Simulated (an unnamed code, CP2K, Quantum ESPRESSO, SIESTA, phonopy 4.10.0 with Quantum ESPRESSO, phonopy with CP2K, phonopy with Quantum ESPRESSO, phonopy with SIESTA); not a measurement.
## FeSi2 (Linzhiite): zone-centre modes from displaced atoms

Aim: the zone-centre modes of FeSi2 (Linzhiite) from the forces on displaced atoms, in more than one program.

Calculated with Quantum ESPRESSO 7.5; DFT LDA, plane waves, GBRV ultrasoft pseudopotentials (first level).

### Step 1. Starting point

Symmetry: P4/mmm, No. 123, tetragonal system. The conventional cell has a = 2.684 Å, b = 2.684 Å, c = 5.128 Å, α = 90.00°, β = 90.00°, γ = 90.00°. Nearest to Fe lie 8 Si at 2.35 Å. Nearest to Si lie 4 Fe at 2.35 Å and 1 Si at 2.36 Å. Farther neighbours are not listed.

Coordinates:

```cif
data_structure
_symmetry_space_group_name_H-M 'P4/mmm'
_symmetry_Int_Tables_number 123
_cell_length_a 2.6840
_cell_length_b 2.6840
_cell_length_c 5.1280
_cell_angle_alpha 90.000
_cell_angle_beta 90.000
_cell_angle_gamma 90.000
_cell_volume 36.94
loop_
_atom_site_label
_atom_site_type_symbol
_atom_site_symmetry_multiplicity
_atom_site_Wyckoff_symbol
_atom_site_fract_x
_atom_site_fract_y
_atom_site_fract_z
_atom_site_occupancy
Fe1 Fe 1 a 0.00000 0.00000 0.00000 1
Si1 Si 2 h 0.50000 0.50000 0.27000 1
```

### Step 2. A first look

A cheap run with smearing and empty bands tells whether the crystal has a gap, which sets the smearing width and the k meshes later on.

This step: DFT LDA, scalar-relativistic, plane waves, PAW; PAW set soft_1 (unnamed code).

input.yaml reads:

```yaml
crystal:
  lattice:
    - [2.684, 0.0, 0.0]
    - [0.0, 2.684, 0.0]
    - [0.0, 0.0, 5.128]
  atoms:
    - { symbol: Fe, position: [0.0, 0.0, 0.0] }
    - { symbol: Si, position: [0.5, 0.5, 0.27] }
    - { symbol: Si, position: [0.5, 0.5, 0.73] }
kpoints:
  mp_grid: { grid: [6, 6, 4] }
hamiltonian:
  xc: lda
  pseudopotentials: { kind: paw, paw: { folder: soft_1 }, xc_functional: pbe }
scf:
  occupations: { method: gaussian, width: 0.1 }
output:
  forces: true
  stress: true
  eigenvalues: true
```

On the command line:

```console
> dft run input.yaml --threads 4 --pin off --max-ram 9216MiB --backend cpu --events-out ev --progress --plain --runs-dir out
```

Numbers of over 12 decimals in the logs are rounded to 6 here.

Output:

```text
Engine: dft, aarch64-unknown-linux-gnu
Pseudopotentials: kind: paw
Pseudopotential: Fe, paw, valence charge 16, recommended cutoff 420 eV (normal), soft_1/Fe.paw
Pseudopotential: Si, paw, valence charge 4, recommended cutoff 420 eV (normal), soft_1/Si.paw
Functional definition: SPW92
  exchange = slater_x
  correlation = pw_c
Crystal: 3 atoms, lattice volume = 36.941 Å³
Basis set: ecut = 420 eV, 741 PW (Γ)
Bands: 16, of which v1, the nominal top of the filled ones, is band 12 counted from 1 (11 counted from 0)
Symmetry: 16 space group operations
Space group: P4/mmm (ITA 123), of the structure as read, at distance tolerance 3.3e-5 Å
k-points: 30 of 144
Non-local potential: Fe, projectors of the file, l = 0: 3, l = 1: 2, l = 2: 3, l = 3: 1
Non-local potential: Si, projectors of the file, l = 0: 2, l = 1: 2, l = 2: 1
PAW form: soft (Blöchl's): semilocal exchange-correlation on the pseudo side does not see the compensation charge
[...]
E_core_change = 0.570198  (= ΣΔE_core)
  E_smearing   = -0.008514  (= −TS)
  E_closure    = -0.000000  (closes the sum)
  Σ components = -5638.894243   (vs F -5638.894243, Δ=0.00e0)
--- Forces (eV/Å), atoms counted from 1 ---
  atom   1  Fe    -0.00000000     0.00000000     0.00000000
  atom   2  Si     0.00000000     0.00000000     0.13911410
  atom   3  Si     0.00000000     0.00000000    -0.13911410
  max |Σ_I F_I| component: 2.60e-18 eV/Å
--- Stress (GPa, compression-positive) ---
       -5.105646       0.000000       0.000000
        0.000000      -5.105646       0.000000
        0.000000       0.000000      -7.322675
  P = ⅓ Tr σ = -5.8447 GPa (-58.447 kbar)
--- Band table (eV; the first three rows and the last of 30) ---
  k-point 0: bands = [... 8 lower, 12.3579, 12.4822, 12.4822, 13.3809, 18.5487, 18.5487, 20.4254, 21.2616]
  k-point 1: bands = [... 8 lower, 12.1982, 12.4600, 12.4600, 13.3811, 18.0329, 18.9293, 18.9293, 20.7711]
  k-point 2: bands = [... 8 lower, 11.7081, 12.4383, 12.4383, 13.3814, 16.4753, 19.6400, 19.6400, 20.4697]
  k-point 29: bands = [... 8 lower, 10.7355, 10.7355, 12.2117, 14.1461, 14.4795, 14.4795, 15.2975, 16.8150]
[key lines of the parts left out:]
SCF converged after 8 iterations
Free energy (F): -5638.894243 eV
Fermi energy:    13.994420 eV
```

Wall time 0.91 s (4 threads of Arm Neoverse V2, shared host); peak memory 0.28 GiB.

Worked out from the results:

| Quantity | Value |
| --- | --- |
| pressure | -5.845 GPa |
| volume per atom | 12.31 Å³ |
| gap on the k-mesh | 0 eV |

No gap opens on this mesh, so smearing is kept; the start stands at -5.8 GPa.

### Step 3. The level's own cell, Quantum ESPRESSO LDA

A level has its own equilibrium cell, which is sought here; levels that aren't relaxed below take the first one's cell. Plane waves with GBRV ultrasoft potentials: the basis doesn't move with the atoms and converges with the cutoff.

This step: DFT LDA, plane waves, GBRV ultrasoft pseudopotentials (Quantum ESPRESSO 7.5).

relax.py reads:

```python
import os
import numpy as np
from ase.io import read, write
from ase.calculators.espresso import Espresso, EspressoProfile
from ase.constraints import FixSymmetry
from ase.optimize import BFGS
from ase.filters import FrechetCellFilter

def calculator(label):
    return Espresso(profile=EspressoProfile(command='mpirun -n 4 pw.x -nk 4', pseudo_dir=os.path.abspath('pseudo')), directory=label,
                    pseudopotentials={'Fe': 'Fe.upf', 'Si': 'Si.upf'}, kpts=(16, 16, 8),
                    input_data=dict(ecutwfc=61.0, ecutrho=366.0, occupations='smearing', smearing='fd', degauss=0.00735, conv_thr=1e-10,
                                    mixing_beta=0.7, electron_maxstep=200, tprnfor=True, tstress=True))

atoms = read('POSCAR')
atoms.set_constraint(FixSymmetry(atoms, symprec=1e-3))
atoms.calc = calculator('relax')
opt = BFGS(FrechetCellFilter(atoms), trajectory='relax.traj')
if not opt.run(fmax=0.002, steps=80):
    raise RuntimeError('relaxation not converged')
print('cell', atoms.cell.cellpar().round(4), 'volume per atom', round(atoms.get_volume() / len(atoms), 4))
```

POSCAR reads:

```
Fe Si
 1.0000000000000000
     2.6840000000000002    0.0000000000000000    0.0000000000000000
     0.0000000000000000    2.6840000000000002    0.0000000000000000
     0.0000000000000000    0.0000000000000000    5.1280000000000001
 Fe  Si 
   1   2
Direct
  0.0000000000000000  0.0000000000000000  0.0000000000000000
  0.5000000000000000  0.5000000000000000  0.2700000000000000
  0.5000000000000000  0.5000000000000000  0.7300000000000000
```

On the command line:

```console
> python relax.py
```

Output:

```text
[banners, grids, parts of the stress and lines that vanish by symmetry left out]
[clock times left out]
Step          Energy          fmax
BFGS:    0    -3669.318144        0.562643
BFGS:    1    -3669.325934        0.443272
BFGS:    2    -3669.338769        0.041338
BFGS:    3    -3669.338822        0.015752
[...]
BFGS:    7    -3669.338855        0.003063
BFGS:    8    -3669.338855        0.000665
cell [ 2.6599  2.6599  5.0679 90.     90.     90.    ] volume per atom 11.9516
```

Step by step:

```csv
step,energy less that of the first step (eV),largest force (eV/Å),volume (Å³)
1,0.0000,0.0802,36.94
2,-0.0078,0.0745,36.71
3,-0.0206,0.0152,35.83
4,-0.0207,0.0111,35.87
5,-0.0207,0.0055,35.87
6,-0.0207,0.0071,35.87
7,-0.0207,0.0073,35.86
8,-0.0207,0.0031,35.85
9,-0.0207,0.0007,35.85
```

```csv
"conventional cell, symmetrised",before,after,change
a (Å),2.684,2.660,-0.9 %
b (Å),2.684,2.660,-0.9 %
c (Å),5.128,5.068,-1.2 %
volume (Å³/atom),12.31,11.95,-2.9 %
```

Final coordinates:

```xyz
3
Lattice="2.6599 0.0000 0.0000 0.0000 2.6599 0.0000 0.0000 0.0000 5.0679" Properties=species:S:1:pos:R:3 pbc="T T T"
Fe    0.0000    0.0000    0.0000
Si    1.3299    1.3299    1.3752
Si    1.3299    1.3299    3.6927
```

Worked out from the results:

```
volume per atom : 11.95 Å³
```

The cutoff is raised for this step, since the stress converges more slowly than the forces and a low one would shrink the cell.

### Step 4. Displaced cells, Quantum ESPRESSO LDA (own cell)

At the zone centre all cells move alike, so single atoms of the unit cell are moved, by 0.02 Å along the few directions that symmetry leaves unlike.

forces.py reads:

```python
import os
import numpy as np
from ase.io import read, write
from ase.calculators.espresso import Espresso, EspressoProfile
from glob import glob

def calculator(label):
    return Espresso(profile=EspressoProfile(command='mpirun -n 4 pw.x -nk 4', pseudo_dir=os.path.abspath('pseudo')), directory=label,
                    pseudopotentials={'Fe': 'Fe.upf', 'Si': 'Si.upf'}, kpts=(16, 16, 8),
                    input_data=dict(ecutwfc=45.0, ecutrho=270.0, occupations='smearing', smearing='fd', degauss=0.00735, conv_thr=1e-10,
                                    mixing_beta=0.7, electron_maxstep=200, tprnfor=True, tstress=False))

forces = []
for name in sorted(glob('POSCAR-*')):
    atoms = read(name, format='vasp')
    atoms.calc = calculator(name.replace('POSCAR', 'disp'))
    forces.append(atoms.get_forces())
    print(name, 'energy', round(atoms.get_potential_energy(), 6), 'eV  largest force', round(float(abs(forces[-1]).max()), 5), 'eV/A', flush=True)
np.save('forces.npy', np.array(forces))
```

POSCAR reads:

```
Fe Si
 1.0000000000000000
     2.6598653999999993    0.0000000000000000    0.0000000000000000
     0.0000000000000000    2.6598653999999993    0.0000000000000000
     0.0000000000000000    0.0000000000000000    5.0679171000000007
 Fe  Si 
   1   2
Direct
  0.0000000000000000  0.0000000000000000  0.0000000000000000
  0.5000000000000000  0.5000000000000000  0.2713587000000000
  0.5000000000000000  0.5000000000000000  0.7286413000000000
```

displace.py reads:

```python
import phonopy
from phonopy.interface.calculator import read_crystal_structure, write_supercells_with_displacements

cell, info = read_crystal_structure('POSCAR', interface_mode='vasp')
ph = phonopy.Phonopy(cell, supercell_matrix=[1, 1, 1], primitive_matrix='P')
ph.generate_displacements(distance=0.02)
write_supercells_with_displacements('vasp', ph.supercell, ph.supercells_with_displacements)
ph.save('phonopy_disp.yaml')
print(len(ph.supercells_with_displacements), 'displaced supercells of', len(ph.supercell), 'atoms')
```

On the command line:

```console
> python displace.py
> python forces.py
```

Output:

```text
POSCAR-001 energy -3669.330503 eV  largest force 0.2479 eV/A
POSCAR-002 energy -3669.329753 eV  largest force 0.35527 eV/A
POSCAR-003 energy -3669.329768 eV  largest force 0.35158 eV/A
```

The largest force components lie between 0.25 and 0.36 eV/Å. The forces are taken at 45 Ry, well under the cutoff of the relaxation, so they carry a larger basis error.

### Step 5. From forces to phonons, Quantum ESPRESSO LDA (own cell)

Forces over shifts give the constants, symmetry fills in the rest, and the drift of the forces is removed so that the acoustic modes vanish at Γ.

phonons.py reads:

```python
import numpy as np
import phonopy

ph = phonopy.load('phonopy_disp.yaml', produce_fc=False, is_nac=False)
f = np.load('forces.npy')
ph.forces = f - f.mean(axis=1, keepdims=True)
ph.produce_force_constants()
ph.symmetrize_force_constants()
ph.run_qpoints([[0, 0, 0]])
print('THz', np.round(ph.qpoints.frequencies[0], 3))
ph.set_irreps([0, 0, 0], degeneracy_tolerance=0.05)
ph.show_irreps()
```

On the command line:

```console
> python phonons.py
```

Output:

```text
THz [-0.     0.     0.     6.953  6.953  8.874  8.874 11.051 16.926]

-------------------------------
  Irreducible representations
-------------------------------
q-point: [0. 0. 0.]
Point group: 4/mmm
Point group at q-point: 4/mmm

Original rotation matrices:

     1         2         3         4         5         6
 --------  --------  --------  --------  --------  --------
  1  0  0  -1  0  0   0 -1  0   0  1  0  -1  0  0   1  0  0
  0  1  0   0 -1  0   1  0  0  -1  0  0   0 -1  0   0  1  0
  0  0  1   0  0 -1   0  0  1   0  0 -1   0  0  1   0  0 -1

     7         8         9        10        11        12
 --------  --------  --------  --------  --------  --------
  0  1  0   0 -1  0   1  0  0  -1  0  0   0 -1  0   0  1  0
 -1  0  0   1  0  0   0 -1  0   0  1  0  -1  0  0   1  0  0
  0  0  1   0  0 -1   0  0 -1   0  0  1   0  0 -1   0  0  1

    13        14        15        16
 --------  --------  --------  --------
 -1  0  0   1  0  0   0  1  0   0 -1  0
  0  1  0   0 -1  0   1  0  0  -1  0  0
  0  0 -1   0  0  1   0  0 -1   0  0  1

Transformation matrix:

 1.000  0.000  0.000
 0.000  1.000  0.000
 0.000  0.000  1.000

Rotation matrices after transformation matrix:

     E         i        C4        S4        C2        sgh
 --------  --------  --------  --------  --------  --------
  1  0  0  -1  0  0   0 -1  0   0  1  0  -1  0  0   1  0  0
  0  1  0   0 -1  0   1  0  0  -1  0  0   0 -1  0   0  1  0
  0  0  1   0  0 -1   0  0  1   0  0 -1   0  0  1   0  0 -1

    C4        S4        C2'       sgv      C2''       sgd
 --------  --------  --------  --------  --------  --------
  0  1  0   0 -1  0   1  0  0  -1  0  0   0 -1  0   0  1  0
 -1  0  0   1  0  0   0 -1  0   0  1  0  -1  0  0   1  0  0
  0  0  1   0  0 -1   0  0 -1   0  0  1   0  0 -1   0  0  1

    C2'       sgv      C2''       sgd
 --------  --------  --------  --------
 -1  0  0   1  0  0   0  1  0   0 -1  0
  0  1  0   0 -1  0   1  0  0  -1  0  0
  0  0 -1   0  0  1   0  0 -1   0  0  1

Character table:

  1 (  -0.000): Not found. Try adjusting tolerance value in IRREPS.
    ( 3,   0.0) ( 3, 180.0) ( 1,   0.0) ( 1, 180.0) ( 1, 180.0) ( 1,   0.0)
    ( 1,   0.0) ( 1, 180.0) ( 1, 180.0) ( 1,   0.0) ( 1, 180.0) ( 1,   0.0)
    ( 1, 180.0) ( 1,   0.0) ( 1, 180.0) ( 1,   0.0)

  4 (   6.953): Eg
    ( 2,   0.0) ( 2,   0.0) ( 0,   0.0) ( 0,   0.0) ( 2, 180.0) ( 2, 180.0)
    ( 0,   0.0) ( 0,   0.0) ( 0,   0.0) ( 0,   0.0) ( 0,   0.0) ( 0,   0.0)
    ( 0,   0.0) ( 0,   0.0) ( 0,   0.0) ( 0,   0.0)

  6 (   8.874): Eu
    ( 2,   0.0) ( 2, 180.0) ( 0,   0.0) ( 0,   0.0) ( 2, 180.0) ( 2,   0.0)
    ( 0,   0.0) ( 0,   0.0) ( 0,   0.0) ( 0,   0.0) ( 0,   0.0) ( 0,   0.0)
    ( 0,   0.0) ( 0,   0.0) ( 0,   0.0) ( 0,   0.0)

  8 (  11.051): A2u
    ( 1,   0.0) ( 1, 180.0) ( 1,   0.0) ( 1, 180.0) ( 1,   0.0) ( 1, 180.0)
    ( 1,   0.0) ( 1, 180.0) ( 1, 180.0) ( 1,   0.0) ( 1, 180.0) ( 1,   0.0)
    ( 1, 180.0) ( 1,   0.0) ( 1, 180.0) ( 1,   0.0)

  9 (  16.926): A1g
    ( 1,   0.0) ( 1,   0.0) ( 1,   0.0) ( 1,   0.0) ( 1,   0.0) ( 1,   0.0)
    ( 1,   0.0) ( 1,   0.0) ( 1,   0.0) ( 1,   0.0) ( 1,   0.0) ( 1,   0.0)
    ( 1,   0.0) ( 1,   0.0) ( 1,   0.0) ( 1,   0.0)
```

Numbers from this step:

| Quantity | Value |
| --- | --- |
| highest optical zone-centre mode (no LO-TO term) | 564.6 cm⁻¹ |
| lowest optical zone-centre mode | 231.9 cm⁻¹ |

No LO-TO term; unit eigenvectors of the mass-weighted matrix. Modes at Γ, with each element's share of the kinetic energy:

```csv
mode,frequency (cm⁻¹),Fe %,Si %
1,0.0,50,50
2,0.0,50,50
3,0.0,50,50
4,231.9,0,100
5,231.9,0,100
6,296.0,50,50
7,296.0,50,50
8,368.6,50,50
9,564.6,0,100
```

Displacements in mode 4 (231.9 cm⁻¹), the largest set to 1:
```
Fe1  0.00  0.00  0.00
Si2 -0.08 -1.00  0.00
Si3  0.08  1.00  0.00
```

Displacements in mode 7 (296.0 cm⁻¹), the largest set to 1:
```
Fe1  0.00  1.00  0.00
Si2  0.00 -0.99  0.00
Si3  0.00 -0.99  0.00
```

The lowest optical mode at Γ lies at 232 cm⁻¹.

### Step 6. Relaxing the atoms, SIESTA LDA SZP

The cell is kept, and the atoms are brought to rest at this level, so that the force constants belong to its own geometry. Strictly confined atomic orbitals (SZP) keep the basis small; forces then carry an error of the basis and a ripple from the real-space grid.

This step: DFT LDA, numerical atomic orbitals (SZP), PseudoDojo norm-conserving pseudopotentials converted to PSML (SIESTA 5.4.2).

relax.py reads:

```python
import os
import numpy as np
from ase.io import read, write
from ase.units import Rydberg
from ase.calculators.siesta import Siesta
from ase.calculators.siesta.parameters import Species
from ase.constraints import FixSymmetry
from ase.optimize import BFGS

def calculator(label):
    return Siesta(label='siesta', directory=label, command='mpirun -n 4 siesta < PREFIX.fdf > PREFIX.out', xc='PW92', basis_set='SZP',
                  energy_shift=0.005 * Rydberg, mesh_cutoff=800 * Rydberg, spin='non-polarized', pseudo_path=os.path.abspath('pseudo'), symlink_pseudos=True,
                  species=[Species(symbol=e, basis_set='SZP', pseudopotential=e + '.psml') for e in ['Fe', 'Si']],
                  fdf_arguments={'kgrid.MonkhorstPack': ['16 0 0 0.0', '0 16 0 0.0', '0 0 8 0.0'], 'SCF.DM.Tolerance': 1e-6, 'MaxSCFIterations': 200, 'SCF.MustConverge': True,
                                 'ElectronicTemperature': '0.1 eV', 'SCF.Mixer.Weight': 0.2, 'SCF.Mixer.History': 8, 'Diag.ParallelOverK': True,
                                 'Grid.CellSampling': ['0.5 0.5 0.0', '0.5 0.0 0.5', '0.0 0.5 0.5']})

atoms = read('POSCAR')
atoms.set_constraint(FixSymmetry(atoms, symprec=1e-3))
atoms.calc = calculator('relax')
opt = BFGS(atoms, trajectory='relax.traj')
if not opt.run(fmax=0.002, steps=80):
    raise RuntimeError('relaxation not converged')
print('cell', atoms.cell.cellpar().round(4), 'volume per atom', round(atoms.get_volume() / len(atoms), 4))
```

POSCAR is that of step 4.

On the command line:

```console
> python relax.py
```

Output:

```text
[clock times left out]
Step          Energy          fmax
BFGS:    0    -3639.989377        0.118306
BFGS:    1    -3639.989667        0.054097
BFGS:    2    -3639.989744        0.000322
cell [ 2.6599  2.6599  5.0679 90.     90.     90.    ] volume per atom 11.9516
```

No atom moved by 0.005 Å in the relaxation.

The free energy falls by 0.1 meV an atom, and the optimiser's largest gradient ends at 3.2e-4 eV/Å.

### Step 7. Forces on displaced atoms, SIESTA LDA SZP

forces.py reads:

```python
import os
import numpy as np
from ase.io import read, write
from ase.units import Rydberg
from ase.calculators.siesta import Siesta
from ase.calculators.siesta.parameters import Species
from glob import glob

def calculator(label):
    return Siesta(label='siesta', directory=label, command='mpirun -n 4 siesta < PREFIX.fdf > PREFIX.out', xc='PW92', basis_set='SZP',
                  energy_shift=0.005 * Rydberg, mesh_cutoff=800 * Rydberg, spin='non-polarized', pseudo_path=os.path.abspath('pseudo'), symlink_pseudos=True,
                  species=[Species(symbol=e, basis_set='SZP', pseudopotential=e + '.psml') for e in ['Fe', 'Si']],
                  fdf_arguments={'kgrid.MonkhorstPack': ['16 0 0 0.0', '0 16 0 0.0', '0 0 8 0.0'], 'SCF.DM.Tolerance': 1e-6, 'MaxSCFIterations': 200, 'SCF.MustConverge': True,
                                 'ElectronicTemperature': '0.1 eV', 'SCF.Mixer.Weight': 0.2, 'SCF.Mixer.History': 8, 'Diag.ParallelOverK': True,
                                 'Grid.CellSampling': ['0.5 0.5 0.0', '0.5 0.0 0.5', '0.0 0.5 0.5']})

forces = []
for name in sorted(glob('POSCAR-*')):
    atoms = read(name, format='vasp')
    atoms.calc = calculator(name.replace('POSCAR', 'disp'))
    forces.append(atoms.get_forces())
    print(name, 'energy', round(atoms.get_potential_energy(), 6), 'eV  largest force', round(float(abs(forces[-1]).max()), 5), 'eV/A', flush=True)
np.save('forces.npy', np.array(forces))
```

POSCAR: that of step 6 with these lines changed.

```diff
@@ -9,3 +9,3 @@
   0.0000000000000000  0.0000000000000000  0.0000000000000000
-  0.5000000000000000  0.5000000000000000  0.2713587000000000
-  0.5000000000000000  0.5000000000000000  0.7286413000000000
+  0.5000000000000000  0.5000000000000000  0.2707442000000000
+  0.5000000000000000  0.5000000000000000  0.7292558000000000
```

displace.py is that of step 4.

On the command line:

```console
> python displace.py
> python forces.py
```

Output:

```text
POSCAR-001 energy -3639.952529 eV  largest force 0.25367 eV/A
POSCAR-002 energy -3639.952156 eV  largest force 0.39892 eV/A
POSCAR-003 energy -3639.950647 eV  largest force 0.39569 eV/A
```

Worked out from the results:

* net force left over, by displaced cell: 0.00116, 1.00e-4, 0 eV/Å

The largest force components lie between 0.25 and 0.40 eV/Å.

(Part 1 of 3 ends here.)

[Host names and launcher messages were left out of these logs when they were recorded.]

[Logs are printed without paths, hosts, clocks, repeated set-up lines and the standing remarks that a program may print on its own settings, such as how far it seeks lower states.]

[Hosts, paths, dates, database ids (printed as entryN), source tags and the programs' standing remarks are cut or masked in the printed files.]
